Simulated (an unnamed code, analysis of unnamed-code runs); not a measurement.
## NbInO4 (P2/c): a line between two Nb sites for an added electron

Question: does an added electron stay on the Nb atom where it is started in NbInO4 (P2/c), and if so, how high is the barrier for a hop to another Nb site nearby? Model: a cell of 96 host atoms.

Calculated with the unnamed code; plane-wave PAW DFT, PBEsol+U; relaxation of all atoms of a supercell at fixed charge in a uniform background; PAW set soft_1.

**1. The starting structure**

The cell holds 96 atoms: 16 Nb, 16 In and 64 O. Its edges and angles: a = 9.699 Å, b = 11.593 Å, c = 10.287 Å, α = 90.0°, β = 91.0°, γ = 90.0°. It derives from NbInO4 (space group P2/c). Nearest the centre at fractional (0.500, 0.500, 0.250): O57 at 1.24 Å, O35 at 1.24 Å, Nb74 at 1.64 Å, Nb49 at 1.64 Å, O84 at 2.53 Å, O10 at 2.53 Å, O7 at 2.60 Å, O77 at 2.60 Å.

Hubbard terms: Nb d 5.0 eV. They were chosen, not fitted, to curb self-interaction in the shells named, the trial site's among them. The two sites are Nb49 and Nb74. The cell's shortest repeat is 9.7 Å.

**2. The cell without the carrier**

The neutral cell is relaxed first, from small random displacements, so that bond lengths and moments with the carrier can be set beside those of a relaxed cell without it.

neutral.relax/input.yaml reads:

```yaml
crystal:
  lattice:
    - [9.69921358, 0.0, -0.01166243]
    - [0.0, 11.59256878, 0.0]
    - [-0.16717618, 0.0, 10.28522147]
  atoms:
    - { symbol: Nb, position: [0.0, 0.411655, 0.375] }
    - { symbol: Nb, position: [0.0, 0.088345, 0.125] }
    - { symbol: In, position: [0.25, 0.159682, 0.375] }
    - { symbol: In, position: [0.25, 0.340318, 0.125] }
[... 1 atom line left out ...]
    - { symbol: O, position: [0.370225, 0.190369, 0.049584] }
    - { symbol: O, position: [0.370225, 0.309631, 0.299584] }
    - { symbol: O, position: [0.129775, 0.309631, 0.450416] }
    - { symbol: O, position: [0.107195, 0.449031, 0.21882] }
    - { symbol: O, position: [0.392805, 0.449031, 0.03118] }
[... 7 atom lines left out ...]
    - { symbol: O, position: [0.370225, 0.190369, 0.549584] }
[... 3 atom lines left out ...]
    - { symbol: O, position: [0.392805, 0.449031, 0.53118] }
[... 4 atom lines left out ...]
    - { symbol: In, position: [0.25, 0.659682, 0.375] }
    - { symbol: In, position: [0.25, 0.840318, 0.125] }
    - { symbol: O, position: [0.129775, 0.690369, 0.200416] }
    - { symbol: O, position: [0.370225, 0.690369, 0.049584] }
    - { symbol: O, position: [0.370225, 0.809631, 0.299584] }
[... 3 atom lines left out ...]
    - { symbol: O, position: [0.392805, 0.550969, 0.28118] }
    - { symbol: O, position: [0.107195, 0.550969, 0.46882] }
[... 2 atom lines left out ...]
    - { symbol: In, position: [0.25, 0.659682, 0.875] }
[... 2 atom lines left out ...]
    - { symbol: O, position: [0.370225, 0.690369, 0.549584] }
[... 4 atom lines left out ...]
    - { symbol: O, position: [0.392805, 0.550969, 0.78118] }
    - { symbol: O, position: [0.107195, 0.550969, 0.96882] }
    - { symbol: Nb, position: [0.5, 0.411655, 0.375] }
    - { symbol: Nb, position: [0.5, 0.088345, 0.125] }
    - { symbol: In, position: [0.75, 0.159682, 0.375] }
    - { symbol: In, position: [0.75, 0.340318, 0.125] }
    - { symbol: O, position: [0.629775, 0.190369, 0.200416] }
[... 1 atom line left out ...]
    - { symbol: O, position: [0.870225, 0.309631, 0.299584] }
    - { symbol: O, position: [0.629775, 0.309631, 0.450416] }
    - { symbol: O, position: [0.607195, 0.449031, 0.21882] }
    - { symbol: O, position: [0.892805, 0.449031, 0.03118] }
[... 2 atom lines left out ...]
    - { symbol: Nb, position: [0.5, 0.411655, 0.875] }
[... 2 atom lines left out ...]
    - { symbol: In, position: [0.75, 0.340318, 0.625] }
[... 3 atom lines left out ...]
    - { symbol: O, position: [0.629775, 0.309631, 0.950416] }
[... 1 atom line left out ...]
    - { symbol: O, position: [0.892805, 0.449031, 0.53118] }
[... 2 atom lines left out ...]
    - { symbol: Nb, position: [0.5, 0.911655, 0.375] }
    - { symbol: Nb, position: [0.5, 0.588345, 0.125] }
    - { symbol: In, position: [0.75, 0.659682, 0.375] }
    - { symbol: In, position: [0.75, 0.840318, 0.125] }
    - { symbol: O, position: [0.629775, 0.690369, 0.200416] }
    - { symbol: O, position: [0.870225, 0.690369, 0.049584] }
[... 1 atom line left out ...]
    - { symbol: O, position: [0.629775, 0.809631, 0.450416] }
[... 2 atom lines left out ...]
    - { symbol: O, position: [0.892805, 0.550969, 0.28118] }
    - { symbol: O, position: [0.607195, 0.550969, 0.46882] }
[... 1 atom line left out ...]
    - { symbol: Nb, position: [0.5, 0.588345, 0.625] }
[... 5 atom lines left out ...]
    - { symbol: O, position: [0.629775, 0.809631, 0.950416] }
[... 3 atom lines left out ...]
    - { symbol: O, position: [0.607195, 0.550969, 0.96882] }
basis:
  ecutwfc: 420
  xc_grid: 2
hamiltonian:
  xc: pbesol
  hubbard:
    sites: [{ species: Nb, l: d, u_eff: 5.0 }]
    projectors: ortho-atomic
  pseudopotentials: { kind: paw, paw: { folder: soft_1 }, xc_functional: pbe }
kpoints:
  mp_grid: { grid: [1, 1, 1] }
scf:
  occupations: { method: fermi_dirac, width: 0.01 }
  max_iter: 120
  lower_state_search: "off"
output:
  forces: true
relax:
  f_tol: 0.02
  max_steps: 70
  random_displacement: { amplitude: 0.04, seed: 542 }
checkpoint:
  write: "../neutral.relax.run"
  compress: false
  write_wavefunctions: true
  write_every: 100000
```

Run with:

```sh
dft run input.yaml --threads 32 --pin off --max-ram 84787MiB --backend cuda --events-out ev --progress --plain --runs-dir out --max-vram 78GiB
```

Numbers of over 12 decimals in the logs are rounded to 6 here.

Log:

```text
[... repeated set-up lines and file paths are left out, and long positions are rounded to six places ...]
Engine: dft, aarch64-unknown-linux-gnu
Pseudopotentials: kind: paw
Pseudopotential: Nb, paw, valence charge 13, recommended cutoff 420 eV (normal), soft_1/Nb.paw
Pseudopotential: In, paw, valence charge 13, recommended cutoff 420 eV (normal), soft_1/In.paw
Pseudopotential: O, paw, valence charge 6, recommended cutoff 420 eV (normal), soft_1/O.paw
Functional definition: PBEsol
  exchange = pbesol_x
  correlation = pbesol_c
[...]
Crystal: 96 atoms, lattice volume = 1156.435 Å³
Basis set: ecut = 420 eV, 22631 PW (Γ), exchange–correlation on 144×160×144 points (8 copies of the dense FFT grid, shifted against one another)
Bands: 496, of which v1, the nominal top of the filled ones, is band 400 counted from 1 (399 counted from 0)
Symmetry: 1 space group operations
k-points: 1
Non-local potential: Nb, projectors of the file, l = 0: 3, l = 1: 2, l = 2: 2, l = 3: 1
Non-local potential: In, projectors of the file, l = 0: 2, l = 1: 2, l = 2: 2, l = 3: 1
Non-local potential: O, projectors of the file, l = 0: 2, l = 1: 2, l = 2: 1
PAW form: soft (Blöchl's): semilocal exchange-correlation on the pseudo side does not see the compensation charge
PAW frozen core: Nb, regenerated for the run's functional, and the local potential with it (the file was generated under x = pbe(κ = 0.804, μ = 0.219515), c = pbe(β = 0.066725))
PAW frozen core: In, regenerated for the run's functional, and the local potential with it (the file was generated under x = pbe(κ = 0.804, μ = 0.219515), c = pbe(β = 0.066725))
[...]
NSCF: frozen V_eff on 1 k-points
[...]
SCF converged after 7 iterations
Free energy (F): -196202.982482 eV
Harris-Foulkes:  -196202.982482 eV  (|F-HF|=7.97e-9)
Internal energy: -196202.982482 eV  (E = F + TS)
E sigma→0 (E₀):  -196202.982482 eV
Fermi energy:    10.729216 eV
--- Per-component energies (eV) ---
  E_band       = -2526.104152
  E_kinetic    = 20261.527023
  E_local      = -49976.917064  (includes V_loc(G=0)·N_el)
  E_nonlocal   = 10104.137974
  E_hartree    = 18309.605109
  E_xc         = -9393.805033
  E_vxc        = -10405.348917  (∫ρ·V_xc dr)
  E_hubbard    = 81.572966  (on-site DFT+U / exact-exchange correction)
  E_vhub       = 46.659072  (the Hubbard potential's part of the band-sum identity)
  E_paw        = -124723.314854  (= ΣΔE_a)
  E_vpaw       = -9175.423446  (= ΣTr[D̂ρ^β])
  E_aug_tail   = 0.050136  (compensation charges beyond the density's cutoff)
  E_ewald      = -60874.890973
  E_core_change = 9.052235  (= ΣΔE_core)
  E_smearing   = -0.000000  (= −TS)
  E_closure    = 0.000000  (closes the sum)
  Σ components = -196202.982482   (vs F -196202.982482, Δ=0.00e0)
--- Forces (eV/Å), atoms counted from 1 ---
  atom   1  Nb     0.00027191    -0.00469981    -0.00041692
  atom   2  Nb     0.00116375     0.00317219    -0.00385553
  [... 4 atoms left out ...]
  [... 90 more lines of this table ...]
  max |Σ_I F_I| component: 1.82e-5 eV/Å
--- Band table (eV) ---
  k-point 0: bands = ["-46.2406", "-46.2399", "-46.2398", "-46.2392", "-46.2268", "-46.2266", "-46.2264", "-46.2264", "-46.2248", [... rest cut ...]
Occupation matrices written to <dir>
--- Relaxed structure (4 steps of the walk, 4 accepted, 0 SCFs on fresh bases) ---
  F+E_penalty+E_count = -196202.98248209 eV   max|allowed force component| = 5.668e-3 eV/Å
  atoms:
    - { symbol: Nb, position: [0.000112, 0.411284, 0.375140] }
    - { symbol: Nb, position: [0.000108, 0.088916, 0.125130] }
    [... 4 atoms left out ...]
  [... 90 more lines of this table ...]
```

The job ended after 4.1 s (1 × NVIDIA GB200 with 32 threads of Arm Neoverse V2, shared host; peak memory 1.4 GiB).

The largest displacement from an ideal site is 0.014 Å.

**3. The electron on the first site**

The nearest neighbour or neighbours of the site start displaced and the site's starting moment is changed by the carrier's spin, since a carrier doesn't trap itself in the undistorted lattice.

A.relax/input.yaml reads:

```yaml
crystal:
  lattice:
    - [9.69921358, 0.0, -0.01166243]
    - [0.0, 11.59256878, 0.0]
    - [-0.16717618, 0.0, 10.28522147]
  atoms:
    - { symbol: Nb, position: [0.000112, 0.411284, 0.37514] }
    - { symbol: Nb, position: [0.000108, 0.088916, 0.12513] }
    - { symbol: In, position: [0.25012, 0.159993, 0.375108] }
    - { symbol: In, position: [0.250119, 0.340214, 0.125145] }
[... 1 atom line left out ...]
    - { symbol: O, position: [0.369959, 0.191274, 0.048879] }
    - { symbol: O, position: [0.356074, 0.29818, 0.290815] }
    - { symbol: O, position: [0.130284, 0.308944, 0.451422] }
    - { symbol: O, position: [0.107356, 0.449697, 0.218815] }
    - { symbol: O, position: [0.39293, 0.44968, 0.031487] }
[... 7 atom lines left out ...]
    - { symbol: O, position: [0.369968, 0.191237, 0.548843] }
[... 3 atom lines left out ...]
    - { symbol: O, position: [0.382033, 0.453589, 0.547225] }
[... 4 atom lines left out ...]
    - { symbol: In, position: [0.250111, 0.659983, 0.375083] }
    - { symbol: In, position: [0.250132, 0.84024, 0.125074] }
    - { symbol: O, position: [0.130316, 0.691264, 0.20133] }
    - { symbol: O, position: [0.37, 0.691279, 0.048816] }
    - { symbol: O, position: [0.369976, 0.808921, 0.29881] }
[... 3 atom lines left out ...]
    - { symbol: O, position: [0.382862, 0.563551, 0.272793] }
    - { symbol: O, position: [0.107358, 0.550498, 0.468789] }
[... 2 atom lines left out ...]
    - { symbol: In, position: [0.250139, 0.659984, 0.87511] }
[... 2 atom lines left out ...]
    - { symbol: O, position: [0.369956, 0.691256, 0.548846] }
[... 4 atom lines left out ...]
    - { symbol: O, position: [0.392938, 0.550519, 0.781476] }
    - { symbol: O, position: [0.1074, 0.5505, 0.968786] }
    - { symbol: Nb, position: [0.500114, 0.411329, 0.375129], spin: 1.0 }
    - { symbol: Nb, position: [0.500146, 0.088912, 0.125088] }
    - { symbol: In, position: [0.750102, 0.160001, 0.375063] }
    - { symbol: In, position: [0.750136, 0.340234, 0.125095] }
    - { symbol: O, position: [0.630257, 0.191308, 0.201326] }
[... 1 atom line left out ...]
    - { symbol: O, position: [0.869945, 0.308933, 0.298835] }
    - { symbol: O, position: [0.644117, 0.298171, 0.459447] }
    - { symbol: O, position: [0.618225, 0.453609, 0.203049] }
    - { symbol: O, position: [0.892874, 0.449742, 0.031416] }
[... 2 atom lines left out ...]
    - { symbol: Nb, position: [0.500122, 0.411291, 0.875102] }
[... 2 atom lines left out ...]
    - { symbol: In, position: [0.750116, 0.340196, 0.625087] }
[... 3 atom lines left out ...]
    - { symbol: O, position: [0.630325, 0.308948, 0.951356] }
[... 1 atom line left out ...]
    - { symbol: O, position: [0.892904, 0.4497, 0.531474] }
[... 2 atom lines left out ...]
    - { symbol: Nb, position: [0.500093, 0.91129, 0.375104] }
    - { symbol: Nb, position: [0.500129, 0.588913, 0.125103] }
    - { symbol: In, position: [0.750109, 0.659995, 0.375094] }
    - { symbol: In, position: [0.750127, 0.840215, 0.125107] }
    - { symbol: O, position: [0.630324, 0.691257, 0.201335] }
    - { symbol: O, position: [0.869996, 0.691278, 0.048868] }
[... 1 atom line left out ...]
    - { symbol: O, position: [0.63029, 0.808966, 0.45137] }
[... 2 atom lines left out ...]
    - { symbol: O, position: [0.892898, 0.55051, 0.281466] }
    - { symbol: O, position: [0.617415, 0.563551, 0.477448] }
[... 1 atom line left out ...]
    - { symbol: Nb, position: [0.500136, 0.588936, 0.625122] }
[... 5 atom lines left out ...]
    - { symbol: O, position: [0.630308, 0.808935, 0.95134] }
[... 3 atom lines left out ...]
    - { symbol: O, position: [0.607368, 0.550491, 0.968769] }
total_charge: -1
basis:
  ecutwfc: 420
  xc_grid: 2
hamiltonian:
  xc: pbesol
  hubbard:
    sites: [{ species: Nb, l: d, u_eff: 5.0 }]
    projectors: ortho-atomic
  pseudopotentials: { kind: paw, paw: { folder: soft_1 }, xc_functional: pbe }
kpoints:
  mp_grid: { grid: [1, 1, 1] }
magnetization:
  spin_polarized: true
  initial_magnetization: 1
  spin_locking: { lock_magnetization: hard }
scf:
  occupations: { method: fermi_dirac, width: 0.01 }
  max_iter: 120
  lower_state_search: "off"
output:
  forces: true
relax:
  f_tol: 0.015
  max_steps: 70
  escape_saddle: false
checkpoint:
  write: "../A.relax.run"
  compress: false
  write_wavefunctions: true
  write_every: 100000
```

Log:

```text
[...]
Crystal: 96 atoms, lattice volume = 1156.435 Å³
Basis set: ecut = 420 eV, 22631 PW (Γ), exchange–correlation on 144×160×144 points (8 copies of the dense FFT grid, shifted against one another)
Bands: 497, of which v1, the nominal top of the filled ones, is band 401 counted from 1 (400 counted from 0)
Symmetry: 1 space group operations
[...]
k-points: 1
[...]
Starting moments: Σ|m| = 1 μB on 1 of 96 sites
[...]
SCF iter   1: F=—  HF=-196202.985091 eV  |Δ(HF+E_count)|=         —  Δρ=4.34e-2 (↑4.34e-2 ↓4.32e-2)  dr2=9.11e1  dr2_m=2.06e-1  M=1.000 μB ∫|m|=1.272 μB  Hψ=3383
[...]
spin=Collinear: Resta preconditioning applied to the charge; magnetization (m = ρ↑ − ρ↓) channel mixes plain (no charge-response kernel on spin).
SCF iter   2: F=—  HF=-196192.797224 eV  |Δ(HF+E_count)|=    1.02e1  Δρ=2.67e-2 (↑2.67e-2 ↓2.65e-2)  dr2=2.76e1  dr2_m=1.13e-1  M=1.000 μB ∫|m|=1.285 μB  Hψ=1476
[...]
SCF iter  15: F=-196189.598543 eV  HF=-196189.598544 eV  |Δ(HF+E_count)|=   5.37e-7  Δρ=4.20e-6 (↑4.09e-6 ↓4.20e-6)  dr2=5.05e-7  dr2_m=4.06e-8  M=1.000 μB ∫|m|=1.171 μB  Hψ=3004
SCF 1 converged in 15 iterations: F = -196189.598543 eV  dr2 = 5.05e-7
[...]
relax step   1: F+E_penalty+E_count = -196189.59854334 eV  Δ(F+E_penalty+E_count) = +0.000e0 eV  max|allowed force component| = 2.539e0 eV/Å  Δτ_max = 0.0000 Å  (15 SCF iters, dr2 threshold 5.63e-6 eV, accepted)
[...]
relax step   2: F+E_penalty+E_count = -196190.83697738 eV  Δ(F+E_penalty+E_count) = -1.238e0 eV  max|allowed force component| = 5.623e-1 eV/Å  Δτ_max = 0.1949 Å  (9 SCF iters, dr2 threshold 1.00e-4 eV, accepted)
relax step   3: F+E_penalty+E_count = -196190.94605158 eV  Δ(F+E_penalty+E_count) = -1.091e-1 eV  max|allowed force component| = 1.092e-1 eV/Å  Δτ_max = 0.0452 Å  (9 SCF iters, dr2 threshold 1.98e-5 eV, accepted)
relax step   4: F+E_penalty+E_count = -196190.95205114 eV  Δ(F+E_penalty+E_count) = -6.000e-3 eV  max|allowed force component| = 6.281e-2 eV/Å  Δτ_max = 0.0079 Å  (10 SCF iters, dr2 threshold 7.45e-7 eV, accepted)
relax step   5: F+E_penalty+E_count = -196190.95403210 eV  Δ(F+E_penalty+E_count) = -1.981e-3 eV  max|allowed force component| = 2.047e-2 eV/Å  Δτ_max = 0.0072 Å  (10 SCF iters, dr2 threshold 2.47e-7 eV, accepted)
[...]
SCF iter   3: F=—  HF=-196190.954224 eV  |Δ(HF+E_count)|=   6.85e-6  Δρ=1.53e-5 (↑1.53e-5 ↓1.33e-5)  dr2=6.25e-6  dr2_m=1.84e-7  M=1.000 μB ∫|m|=1.143 μB  Hψ=1425
[...]
SCF iter   8: F=-196190.954234 eV  HF=-196190.954234 eV  |Δ(HF+E_count)|=   1.29e-6  Δρ=1.21e-6 (↑1.21e-6 ↓1.15e-6)  dr2=5.94e-8  dr2_m=4.86e-10  M=1.000 μB ∫|m|=1.143 μB  Hψ=4080
SCF 6 converged in 8 iterations: F = -196190.954234 eV  dr2 = 5.94e-8
relax step   6: F+E_penalty+E_count = -196190.95423383 eV  Δ(F+E_penalty+E_count) = -2.017e-4 eV  max|allowed force component| = 1.122e-2 eV/Å  Δτ_max = 0.0018 Å  (8 SCF iters, accepted)
[...]
NSCF: frozen V_eff on 1 k-points
[...]
SCF converged after 8 iterations
Stability checked in part: among states of this total moment the steps that led to this state did not find it unstable. No probe was made; neither looks for a lower state of another moment (fixed_total_moment; see scf.lower_state_search)
Magnetization: 1.0000 μB (401.0000 up, 400.0000 down)
Absolute magnetization: 1.1494 μB (∫|ρ↑−ρ↓|, with the PAW one-centre terms)
[...]
Per-site moments (μB) at R_I (Å): [(0.000292047, 0.777768), (0.00114629, 0.772431), (0.00302716, 0.877102), [... 6 left out ...]
Free energy (F): -196190.954234 eV
[...]
Internal energy: -196190.954234 eV  (E = F + TS)
E sigma→0 (E₀):  -196190.954234 eV
Fermi energy:    11.831643 (↑ 11.833187, ↓ 10.757728) eV
[...]
--- Forces (eV/Å), atoms counted from 1 ---
  atom   1  Nb    -0.00006810    -0.00118533    -0.00002294
  atom   2  Nb     0.00555664    -0.00310066    -0.00395260
  [... 4 atoms left out ...]
  [... 90 more lines of this table ...]
  max |Σ_I F_I| component: 3.01e-5 eV/Å
--- Band table (eV) ---
[...]
Occupation matrices written to <dir>
--- Relaxed structure (6 steps of the walk, 6 accepted, 0 SCFs on fresh bases) ---
  F+E_penalty+E_count = -196190.95423383 eV   max|allowed force component| = 1.122e-2 eV/Å
  atoms:
    - { symbol: Nb, position: [0.000135, 0.411647, 0.375109] }
    - { symbol: Nb, position: [-0.000980, 0.088932, 0.125211] }
    [... 4 atoms left out ...]
  [... 90 more lines of this table ...]
```

Run time: 8.6 s. Hardware: 1 × NVIDIA GB200 with 32 threads; peak memory 1.9 GiB.

Relaxation path:

| step | energy less that of the first step (eV) | largest force component (eV/Å) |
| --- | --- | --- |
| 1 | 0.0000 | 2.5393 |
| 2 | -1.2384 | 0.5623 |
| 3 | -1.3475 | 0.1092 |
| 4 | -1.3535 | 0.0628 |
| 5 | -1.3555 | 0.0205 |
| 6 | -1.3557 | 0.0112 |

The atoms that moved most (Å):

| atom | dx | dy | dz | length |
| --- | --- | --- | --- | --- |
| O84 | -0.063 | -0.140 | -0.045 | 0.160 |
| O35 | 0.063 | -0.140 | 0.044 | 0.160 |
| O22 | 0.058 | 0.002 | -0.142 | 0.153 |
| O57 | -0.058 | 0.002 | 0.141 | 0.153 |
| O7 | 0.069 | 0.056 | 0.077 | 0.118 |
| O56 | -0.068 | 0.056 | -0.078 | 0.118 |
| O55 | 0.024 | 0.005 | -0.020 | 0.032 |
| O8 | -0.024 | 0.004 | 0.020 | 0.031 |

The moves above count from the input, in which the site's nearest neighbours were already displaced; the distances below compare with the cell without the carrier.

Distances from Nb49 without and with the electron:

| atom | without (Å) | with (Å) |
| --- | --- | --- |
| O56 | 1.89 | 1.99 |
| O7 | 1.89 | 1.99 |
| O22 | 1.98 | 2.03 |
| O57 | 1.98 | 2.03 |
| O35 | 2.14 | 2.18 |
| O84 | 2.14 | 2.18 |

The largest changes of the moments are 0.47 μB on Nb49, -0.01 μB on O7 and -0.01 μB on O56. The largest part sits on the chosen site.

[end of part 1 of 2]

[Logs are printed without paths, hosts, clocks, repeated set-up lines and the standing remarks that a program may print on its own settings, such as how far it seeks lower states.]

[Hosts, paths, dates, database ids (printed as entryN), source tags and the programs' standing remarks are cut or masked in the printed files.]
